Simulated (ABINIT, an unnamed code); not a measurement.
# A GW chain in ABINIT: SrCl2 (Fm-3m), part 2 of 3

Wanted: ground state, empty states, screening and self-energy for SrCl2 (Fm-3m).

ABINIT 10.8.3.22 (patched build); PBE and many-body steps on it, plane waves. Known limits of the many-body steps: not at the basis limit; no spin-orbit coupling; coarse k mesh.

So far. Step 2 (Ground state): The gap is indirect, with the least direct gap 0.17 eV higher.

## 3. Bands along the symmetry lines

Level of this step: DFT, PBE, plane waves, norm-conserving pseudopotentials (ABINIT).

Levels along a band path, at the cheap level, show where the edges lie and whether the meshes to come will hold them.

The input, run.abi:

```
acell 3*1.0 Angstrom
rprim 
  -0.000000000000 3.488350000000 3.488350000000
  3.488350000000 0.000000000000 3.488350000000
  3.488350000000 3.488350000000 -0.000000000000
ntypat 2
znucl 38 17
natom 3
typat 1 2 2
xred 
  0.000000000000 0.000000000000 0.000000000000
  0.250000000000 0.250000000000 0.250000000000
  0.750000000000 0.750000000000 0.750000000000
pp_dirpath "pseudos"
pseudos "Sr.upf, Cl.upf"
ecut 28
iscf -2
irdden 1
kptopt 0
nkpt 50
kpt 
  0.00000000 0.00000000 0.00000000
  0.06250000 0.00000000 0.06250000
  0.12500000 0.00000000 0.12500000
  0.18750000 0.00000000 0.18750000
  0.25000000 0.00000000 0.25000000
  0.31250000 0.00000000 0.31250000
  0.37500000 0.00000000 0.37500000
  0.43750000 0.00000000 0.43750000
  0.50000000 0.00000000 0.50000000
  0.51562500 0.03125000 0.51562500
  0.53125000 0.06250000 0.53125000
  0.54687500 0.09375000 0.54687500
  0.56250000 0.12500000 0.56250000
  0.57812500 0.15625000 0.57812500
  0.59375000 0.18750000 0.59375000
  0.60937500 0.21875000 0.60937500
  0.62500000 0.25000000 0.62500000
  0.37500000 0.37500000 0.75000000
  0.32812500 0.32812500 0.65625000
  0.28125000 0.28125000 0.56250000
  0.23437500 0.23437500 0.46875000
  0.18750000 0.18750000 0.37500000
  0.14062500 0.14062500 0.28125000
  0.09375000 0.09375000 0.18750000
  0.04687500 0.04687500 0.09375000
  0.00000000 0.00000000 0.00000000
  0.06250000 0.06250000 0.06250000
  0.12500000 0.12500000 0.12500000
  0.18750000 0.18750000 0.18750000
  0.25000000 0.25000000 0.25000000
  0.31250000 0.31250000 0.31250000
  0.37500000 0.37500000 0.37500000
  0.43750000 0.43750000 0.43750000
  0.50000000 0.50000000 0.50000000
  0.50000000 0.46875000 0.53125000
  0.50000000 0.43750000 0.56250000
  0.50000000 0.40625000 0.59375000
  0.50000000 0.37500000 0.62500000
  0.50000000 0.34375000 0.65625000
  0.50000000 0.31250000 0.68750000
  0.50000000 0.28125000 0.71875000
  0.50000000 0.25000000 0.75000000
  0.50000000 0.21875000 0.71875000
  0.50000000 0.18750000 0.68750000
  0.50000000 0.15625000 0.65625000
  0.50000000 0.12500000 0.62500000
  0.50000000 0.09375000 0.59375000
  0.50000000 0.06250000 0.56250000
  0.50000000 0.03125000 0.53125000
  0.50000000 0.00000000 0.50000000
istwfk *1
nband 19
nbdbuf 2
tolwfr 1e-08
nstep 40
prtwf 0
prtvol 0
indata_prefix "in"
outdata_prefix "out"
tmpdata_prefix "tmp"
```

On the command line:

```console
> abinit run.abi > log
```

Numbers of over 12 decimals in the logs are rounded to 6 here.

The log of the run:

```text
.Version 10.8.3.22 of ABINIT. v10.8.2 released Aug 2026.

 Symmetries : space group Fm -3 m (#225); Bravais cF (face-center cubic)
[... echo of the input left out ...]
== DATASET  1 ==================================================================
-   mpi_nproc: 1, omp_nthreads: -1 (-1 if OMP is not activated)

--- !DatasetInfo
iteration_state: {dtset: 1, }
dimensions: {natom: 3, nkpt: 50, mband: 19, nsppol: 1, nspinor: 1, nspden: 1, mpw: 4088, }
cutoff_energies: {ecut:  28.0, pawecutdg:  -1.0, }
electrons: {nelect:   2.40000000E+01, charge:   0.00000000E+00, occopt:   1.00000000E+00, tsmear:   1.00000000E-02, }

 Real(R)+Recip(G) space primitive vectors, cartesian coordinates (Bohr,Bohr^-1):
 R(1)=  0.0000000  6.5920261  6.5920261  G(1)= -0.0758492  0.0758492  0.0758492
 R(2)=  6.5920261  0.0000000  6.5920261  G(2)=  0.0758492 -0.0758492  0.0758492
 R(3)=  6.5920261  6.5920261  0.0000000  G(3)=  0.0758492  0.0758492 -0.0758492
 Unit cell volume ucvol=  5.7291047E+02 bohr^3
 Angles (23,13,12)=  6.00000000E+01  6.00000000E+01  6.00000000E+01 degrees

 getcut: wavevector=  0.0000  0.0000  0.0000  ngfft=  48  48  48
         ecut(hartree)=     28.000   => boxcut(ratio)=   2.16154

--- Pseudopotential description ------------------------------------------------
- Sr Generated using ONCVPSP code by D. R. Hamann
- 38.00000  10.00000  171031                  znucl, zion, pspdat
12 -101130 2 -1 1834                          pspcod,pspxc,lmax,lloc,mmax
     nproj     2     2     2
  pspatm : epsatm=   12.84204793
         --- l  ekb(1:nproj) -->
             0    9.951127    1.027824
             1    7.382610    1.665143
             2    4.168853    0.950057
 pspatm: atomic psp has been read  and splines computed

- Cl Generated using ONCVPSP code by D. R. Hamann
- 17.00000   7.00000  171031                  znucl, zion, pspdat
12 -101130 2 -1 1028                          pspcod,pspxc,lmax,lloc,mmax
     nproj     2     2     2
  pspatm : epsatm=    9.12776517
         --- l  ekb(1:nproj) -->
[...]
pspatm: atomic psp has been read  and splines computed

--------------------------------------------------------------------------------

================================================================================
 prteigrs : about to open file out_EIG
 Non-SCF case, kpt    1 (  0.00000  0.00000  0.00000), residuals and eigenvalues=
  3.02E-09  1.38E-09  2.24E-09  4.09E-09  2.96E-09  7.20E-09  3.93E-09  4.65E-09
  7.03E-09  3.68E-09  5.10E-09  4.60E-09  7.50E-09  7.63E-09  8.44E-09  3.04E-09
[...]
-1.1454E+00 -4.8351E-01 -4.8351E-01 -4.8351E-01 -4.2746E-01 -3.9632E-01
 -1.6493E-02 -1.6493E-02 -1.6493E-02  4.9003E-02  4.9003E-02  4.9003E-02
  2.5763E-01  2.8575E-01  2.8575E-01  3.9110E-01  3.9110E-01  3.9110E-01
  4.0439E-01
 Non-SCF case, kpt    2 (  0.06250  0.00000  0.06250), residuals and eigenvalues=
  3.52E-09  2.57E-09  1.39E-09  3.44E-09  3.98E-09  3.94E-09  3.99E-09  6.65E-09
[...]
4.0269E-01
 Non-SCF case, kpt    3 (  0.12500  0.00000  0.12500), residuals and eigenvalues=
[...]
3.9719E-01
[...]
Non-SCF case, kpt   49 (  0.50000  0.03125  0.53125), residuals and eigenvalues=
[...]
4.2664E-01
 Non-SCF case, kpt   50 (  0.50000  0.00000  0.50000), residuals and eigenvalues=
[...]
-3.9631E-02 -7.4484E-03 -7.4484E-03  4.6723E-02  4.6723E-02  6.1281E-02
  2.6384E-01  3.2051E-01  3.4190E-01  3.5597E-01  3.5597E-01  3.7894E-01
  4.2819E-01

--- !ResultsGS
iteration_state: {dtset: 1, }
comment   : Summary of ground state results
lattice_vectors:
- [ -0.0000000,   6.5920261,   6.5920261, ]
- [  6.5920261,   0.0000000,   6.5920261, ]
- [  6.5920261,   6.5920261,  -0.0000000, ]
lattice_lengths: [   9.32253,    9.32253,    9.32253, ]
lattice_angles: [ 60.000,  60.000,  60.000, ] # degrees, (23, 13, 12)
lattice_volume:   5.7291047E+02
convergence: {deltae:  0.000E+00, res2:  0.000E+00, residm:  9.997E-09, diffor:  0.000E+00, }
etotal    :  -6.73065213E+01
entropy   :   0.00000000E+00
fermie    :   6.12810147E-02
cartesian_stress_tensor: null
pressure_GPa: null
xred      :
- [  0.0000E+00,   0.0000E+00,   0.0000E+00, Sr]
- [  2.5000E-01,   2.5000E-01,   2.5000E-01, Cl]
- [  7.5000E-01,   7.5000E-01,   7.5000E-01, Cl]
cartesian_forces: null
force_length_stats: {min: null, max: null, mean: null, }

 Integrated electronic density in atomic spheres:
 ------------------------------------------------
 Atom  Sphere_radius  Integrated_density
[...]
================================================================================

 ----iterations are completed or convergence reached----

 Mean square residual over all n,k,spin=   53.254E-10; max=  99.974E-10
 reduced coordinates (array xred) for    3 atoms
[...]
cartesian coordinates (angstrom) at end:
    1      0.000000     0.000000     0.000000
    2      1.744175     1.744175     1.744175
    3      5.232525     5.232525     5.232525
 length scales=  1.889726125908  1.889726125908  1.889726125908 bohr
              =  1.000000000000  1.000000000000  1.000000000000 angstroms
 prteigrs : about to open file out_EIG
 Eigenvalues (hartree) for nkpt=  50  k points:
 kpt#   1, nband= 19, wtk=  1.00000, kpt=  0.0000  0.0000  0.0000 (reduced coord)
[...]
kpt#   2, nband= 19, wtk=  1.00000, kpt=  0.0625  0.0000  0.0625 (reduced coord)
[...]
kpt#   3, nband= 19, wtk=  1.00000, kpt=  0.1250  0.0000  0.1250 (reduced coord)
[...]
kpt#  49, nband= 19, wtk=  1.00000, kpt=  0.5000  0.0313  0.5313 (reduced coord)
[...]
0.35613    0.38222    0.42664
 kpt#  50, nband= 19, wtk=  1.00000, kpt=  0.5000  0.0000  0.5000 (reduced coord)
  -1.14529   -0.49651   -0.48474   -0.48474   -0.40740   -0.39933   -0.03963   -0.00745
  -0.00745    0.04672    0.04672    0.06128    0.26384    0.32051    0.34190    0.35597
   0.35597    0.37894    0.42819

== END DATASET(S) ==============================================================
================================================================================

 -outvars: echo values of variables after computation  --------
            nband          19
             nkpt          50
          spgroup         225
 [... the other variables as echoed above ...]

 Calculation completed.
```

This step gave:

* gap: 5.343 eV
* k of the valence top: 0.5, 0, 0.5
* k of the conduction bottom: 0, 0, 0
* least direct gap: 5.512 eV

The gap is 5.343 eV, as in the run before at this level.

The electronic bands at the labelled points (eV, zero at the top of the highest filled band):

| point | band 9 | band 10 | band 11 | band 12 | band 13 | band 14 | band 15 | band 16 |
| --- | --- | --- | --- | --- | --- | --- | --- | --- |
| Γ | -2.12 | -0.33 | -0.33 | -0.33 | 5.34 | 6.11 | 6.11 | 8.97 |
| halfway | -1.72 | -1.19 | -0.33 | -0.33 | 6.06 | 6.67 | 6.79 | 8.09 |
| X | -1.87 | -0.40 | -0.40 | 0.00 | 5.51 | 7.05 | 7.64 | 8.02 |
| halfway | -1.83 | -0.48 | -0.43 | -0.03 | 5.65 | 7.07 | 7.55 | 7.75 |
| U | -1.71 | -0.71 | -0.53 | -0.11 | 5.96 | 7.14 | 7.35 | 7.60 |
| jump to K | -1.71 | -0.71 | -0.53 | -0.11 | 5.96 | 7.14 | 7.35 | 7.60 |
| halfway | -1.43 | -1.31 | -0.96 | -0.30 | 6.39 | 6.66 | 6.72 | 8.09 |
| Γ | -2.12 | -0.33 | -0.33 | -0.33 | 5.34 | 6.11 | 6.11 | 8.97 |
| halfway | -1.75 | -0.92 | -0.64 | -0.64 | 6.45 | 6.50 | 6.50 | 7.78 |
| L | -1.49 | -1.31 | -1.04 | -1.04 | 6.73 | 6.73 | 7.53 | 7.85 |
| halfway | -1.39 | -1.15 | -0.55 | -0.53 | 6.33 | 6.94 | 7.40 | 7.73 |
| W | -1.21 | -1.21 | -0.31 | -0.10 | 6.24 | 7.02 | 7.23 | 7.23 |
| halfway | -1.69 | -0.65 | -0.36 | -0.04 | 5.79 | 7.09 | 7.43 | 7.58 |
| X | -1.87 | -0.40 | -0.40 | 0.00 | 5.51 | 7.05 | 7.64 | 8.02 |

## 4. Empty states on the mesh, 2×2×2 mesh, 163 bands

The sums over transitions need many empty states on a uniform mesh; this step solves for them.

The input, run.abi:

```
acell 3*1.0 Angstrom
rprim 
  -0.000000000000 3.488350000000 3.488350000000
  3.488350000000 0.000000000000 3.488350000000
  3.488350000000 3.488350000000 -0.000000000000
ntypat 2
znucl 38 17
natom 3
typat 1 2 2
xred 
  0.000000000000 0.000000000000 0.000000000000
  0.250000000000 0.250000000000 0.250000000000
  0.750000000000 0.750000000000 0.750000000000
pp_dirpath "pseudos"
pseudos "Sr.upf, Cl.upf"
ecut 28
ngkpt 2 2 2
nshiftk 1
shiftk 0 0 0
kptopt 1
chksymbreak 0
iscf -2
irdden 1
istwfk *1
nband 163
nbdbuf 14
tolwfr 1e-09
nstep 60
prtvol 0
indata_prefix "in"
outdata_prefix "out"
tmpdata_prefix "tmp"
```

On the command line:

```console
> abinit run.abi > log
```

The log of the run:

```text
.Version 10.8.3.22 of ABINIT. v10.8.2 released Aug 2026.

 Symmetries : space group Fm -3 m (#225); Bravais cF (face-center cubic)
[... echo of the input left out ...]
== DATASET  1 ==================================================================
-   mpi_nproc: 1, omp_nthreads: -1 (-1 if OMP is not activated)

--- !DatasetInfo
iteration_state: {dtset: 1, }
dimensions: {natom: 3, nkpt: 3, mband: 163, nsppol: 1, nspinor: 1, nspden: 1, mpw: 4088, }
cutoff_energies: {ecut:  28.0, pawecutdg:  -1.0, }
electrons: {nelect:   2.40000000E+01, charge:   0.00000000E+00, occopt:   1.00000000E+00, tsmear:   1.00000000E-02, }

 Real(R)+Recip(G) space primitive vectors, cartesian coordinates (Bohr,Bohr^-1):
 R(1)=  0.0000000  6.5920261  6.5920261  G(1)= -0.0758492  0.0758492  0.0758492
 R(2)=  6.5920261  0.0000000  6.5920261  G(2)=  0.0758492 -0.0758492  0.0758492
 R(3)=  6.5920261  6.5920261  0.0000000  G(3)=  0.0758492  0.0758492 -0.0758492
 Unit cell volume ucvol=  5.7291047E+02 bohr^3
 Angles (23,13,12)=  6.00000000E+01  6.00000000E+01  6.00000000E+01 degrees

 getcut: wavevector=  0.0000  0.0000  0.0000  ngfft=  48  48  48
         ecut(hartree)=     28.000   => boxcut(ratio)=   2.16154

--- Pseudopotential description ------------------------------------------------
- Sr Generated using ONCVPSP code by D. R. Hamann
- 38.00000  10.00000  171031                  znucl, zion, pspdat
12 -101130 2 -1 1834                          pspcod,pspxc,lmax,lloc,mmax
     nproj     2     2     2
  pspatm : epsatm=   12.84204793
         --- l  ekb(1:nproj) -->
             0    9.951127    1.027824
             1    7.382610    1.665143
             2    4.168853    0.950057
 pspatm: atomic psp has been read  and splines computed

- Cl Generated using ONCVPSP code by D. R. Hamann
- 17.00000   7.00000  171031                  znucl, zion, pspdat
12 -101130 2 -1 1028                          pspcod,pspxc,lmax,lloc,mmax
     nproj     2     2     2
  pspatm : epsatm=    9.12776517
         --- l  ekb(1:nproj) -->
[...]
pspatm: atomic psp has been read  and splines computed

--------------------------------------------------------------------------------

================================================================================
 prteigrs : about to open file out_EIG
 Non-SCF case, kpt    1 (  0.00000  0.00000  0.00000), residuals and eigenvalues=
  3.50E-10  7.40E-11  8.62E-11  1.13E-10  4.25E-10  5.23E-10  3.61E-10  4.99E-10
  8.31E-10  4.87E-11  2.98E-10  6.95E-10  4.77E-11  4.14E-10  7.85E-10  2.13E-10
  4.49E-10  9.04E-10  7.10E-11  4.63E-10  9.25E-10  9.00E-11  8.80E-10  8.50E-10
[...]
-1.1454E+00 -4.8351E-01 -4.8351E-01 -4.8351E-01 -4.2746E-01 -3.9632E-01
 -1.6493E-02 -1.6493E-02 -1.6493E-02  4.9003E-02  4.9003E-02  4.9003E-02
  2.5763E-01  2.8575E-01  2.8575E-01  3.9110E-01  3.9110E-01  3.9110E-01
[...]
2.8125E+00  2.8125E+00  2.8429E+00  2.8429E+00  2.8429E+00  2.9177E+00
  2.9178E+00  2.9183E+00  2.9353E+00  2.9363E+00  2.9376E+00  2.9384E+00
  2.9453E+00
 prteigrs : prtvol=0 or 1, do not print more k-points.

--- !ResultsGS
iteration_state: {dtset: 1, }
comment   : Summary of ground state results
lattice_vectors:
- [ -0.0000000,   6.5920261,   6.5920261, ]
- [  6.5920261,   0.0000000,   6.5920261, ]
- [  6.5920261,   6.5920261,  -0.0000000, ]
lattice_lengths: [   9.32253,    9.32253,    9.32253, ]
lattice_angles: [ 60.000,  60.000,  60.000, ] # degrees, (23, 13, 12)
lattice_volume:   5.7291047E+02
convergence: {deltae:  0.000E+00, res2:  0.000E+00, residm:  9.926E-10, diffor:  0.000E+00, }
etotal    :  -6.73065213E+01
entropy   :   0.00000000E+00
fermie    :   6.12810147E-02
cartesian_stress_tensor: null
pressure_GPa: null
xred      :
- [  0.0000E+00,   0.0000E+00,   0.0000E+00, Sr]
- [  2.5000E-01,   2.5000E-01,   2.5000E-01, Cl]
- [  7.5000E-01,   7.5000E-01,   7.5000E-01, Cl]
cartesian_forces: null
force_length_stats: {min: null, max: null, mean: null, }

 Integrated electronic density in atomic spheres:
 ------------------------------------------------
 Atom  Sphere_radius  Integrated_density
[...]
================================================================================

 ----iterations are completed or convergence reached----

 Mean square residual over all n,k,spin=   42.663E-11; max=  99.257E-11
 reduced coordinates (array xred) for    3 atoms
[...]
0.750000000000      0.750000000000      0.750000000000

 cartesian coordinates (angstrom) at end:
    1      0.000000     0.000000     0.000000
    2      1.744175     1.744175     1.744175
    3      5.232525     5.232525     5.232525
 length scales=  1.889726125908  1.889726125908  1.889726125908 bohr
              =  1.000000000000  1.000000000000  1.000000000000 angstroms
 prteigrs : about to open file out_EIG
 Eigenvalues (hartree) for nkpt=   3  k points:
 kpt#   1, nband=163, wtk=  0.12500, kpt=  0.0000  0.0000  0.0000 (reduced coord)
[...]
2.64195    2.68519    2.68519    2.68519    2.77694    2.80786    2.81252    2.81252
   2.84292    2.84292    2.84292    2.91767    2.91780    2.91829    2.93530    2.93631
   2.93764    2.93837    2.94532
 prteigrs : prtvol=0 or 1, do not print more k-points.

== END DATASET(S) ==============================================================
================================================================================

 -outvars: echo values of variables after computation  --------
            nband         163
             nkpt           3
          spgroup         225
 [... the other variables as echoed above ...]

 Calculation completed.
```

This step gave:

* gap: 5.343 eV
* k of the valence top: 0.5, 0.5, 0
* k of the conduction bottom: 0, 0, 0
* least direct gap: 5.512 eV
* k points computed: 3
* lowest point of the top converged band, above the valence top: 73.8969 eV

On this mesh the gap is 5.343 eV.

## 5. Screening, 2×2×2 mesh, 149 bands, screening to 176.9 eV

The RPA dielectric matrix is built and inverted for each q.

This step: RPA screening on PBE, plane waves, norm-conserving pseudopotentials.

Changes to run.abi since step 4:

```diff
@@ -21,10 +21,11 @@
 chksymbreak 0
-iscf -2
-irdden 1
 istwfk *1
-nband 163
-nbdbuf 14
-tolwfr 1e-09
-nstep 60
-prtvol 0
+occopt 1
+irdwfk 1
+optdriver 3
+nband 149
+ecuteps 6.5
+inclvkb 2
+awtr 1
+symchi 1
 indata_prefix "in"
```

On the command line:

```console
> abinit run.abi > log
```

The log of the run:

```text
.Version 10.8.3.22 of ABINIT. v10.8.2 released Aug 2026.

 Symmetries : space group Fm -3 m (#225); Bravais cF (face-center cubic)
[... echo of the input left out ...]
== DATASET  1 ==================================================================
-   mpi_nproc: 1, omp_nthreads: -1 (-1 if OMP is not activated)

--- !DatasetInfo
iteration_state: {dtset: 1, }
dimensions: {natom: 3, nkpt: 3, mband: 149, nsppol: 1, nspinor: 1, nspden: 1, mpw: 4088, }
cutoff_energies: {ecut:  28.0, pawecutdg:  -1.0, }
electrons: {nelect:   2.40000000E+01, charge:   0.00000000E+00, occopt:   1.00000000E+00, tsmear:   1.00000000E-02, }

 SCREENING: Calculation of the susceptibility and dielectric matrices

 Based on a program developped by R.W. Godby, V. Olevano, G. Onida, and L. Reining.
 Incorporated in ABINIT by V. Olevano, G.-M. Rignanese, and M. Torrent.
.Using double precision arithmetic ; gwpc =  8

[... cell and pseudopotentials left out ...]
--------------------------------------------------------------------------------

 ==== K-mesh for the wavefunctions ====
 Number of points in the irreducible wedge :     3
[... list of points left out ...]
 Together with 48 symmetry operations and time-reversal symmetry
 yields     8 points in the full Brillouin Zone.

 ==== Q-mesh for the screening function ====
 Number of points in the irreducible wedge :     3
[... list of points left out ...]
 Together with 48 symmetry operations and time-reversal symmetry
 yields     8 points in the full Brillouin Zone.

 setmesh: FFT mesh size selected  =    36x   36x   36
          total number of points  =        46656

 vcoul_init : cutoff-mode = AUXILIARY_FUNCTION
 q-points for optical limit:   1
     1)      0.000010    0.000020    0.000030

- screening: taking advantage of time-reversal symmetry
- Maximum band index for partially occupied states nbvw = 12
- Remaining bands to be divided among processors   nbcw = 137
- Number of bands treated by each node ~137

 Number of electrons calculated from density =   24.0000; Expected =   24.0000
 average of density, n =  0.041891
 r_s =    1.7862
 omega_plasma =   19.7432 [eV]

 calculating chi0 at frequencies [eV] :
  1    0.000000E+00    0.000000E+00
  2    0.000000E+00    1.974321E+01

--------------------------------------------------------------------------------
  q-point number  1        q = ( 0.000000, 0.000000, 0.000000) [r.l.u.]
--------------------------------------------------------------------------------
[... chi0 elements left out ...]
 For q-point:  0.000010 0.000020 0.000030
  dielectric constant =   2.8656
  dielectric constant without local fields =   3.3738

  Average fulfillment of the sum rule on Im[epsilon] for q-point    1 :     77.27  [%]
[... wings left out ...]
  q-point number  2        q = ( 0.500000, 0.000000, 0.000000) [r.l.u.]
--------------------------------------------------------------------------------
[... chi0 elements left out ...]
  Average fulfillment of the sum rule on Im[epsilon] for q-point    2 :     81.21  [%]

 [... 1 further q-points ...]
```

Numbers from this step:

- ε∞ with local fields, on this mesh, along the program's q direction: 2.866
- the same without local fields: 3.374
- plasma frequency: 19.74 eV
- plane waves in the screening matrix: 459

Local fields lower ε∞ by 15 %. On a Γ-centred mesh this coarse the value itself is usually too large, while a short band sum pulls it down.

[end of part 2 of 3]

[Paths, hosts, dates, memory and timing lines, banners, echoed tables and standing remarks are left out of the program output.]

[Logs are printed without paths, hosts, clocks, repeated set-up lines and the standing remarks that a program may print on its own settings, such as how far it seeks lower states.]

[Runs of the session that timed out or met a known fault of the program may be left out.]

[Hosts, paths, dates, database ids (printed as entryN), source tags and the programs' standing remarks are cut or masked in the printed files.]

[G0W0 gaps are taken among the corrected bands and points alone; a level outside them can change the order at an edge.]

[Where the unnamed code stands beside ABINIT at settings called matched, ABINIT's density can come from a denser mesh and the files from another edition; pairs whose starting gaps differed by over 0.03 eV were left out, so agreement reads better than it is.]
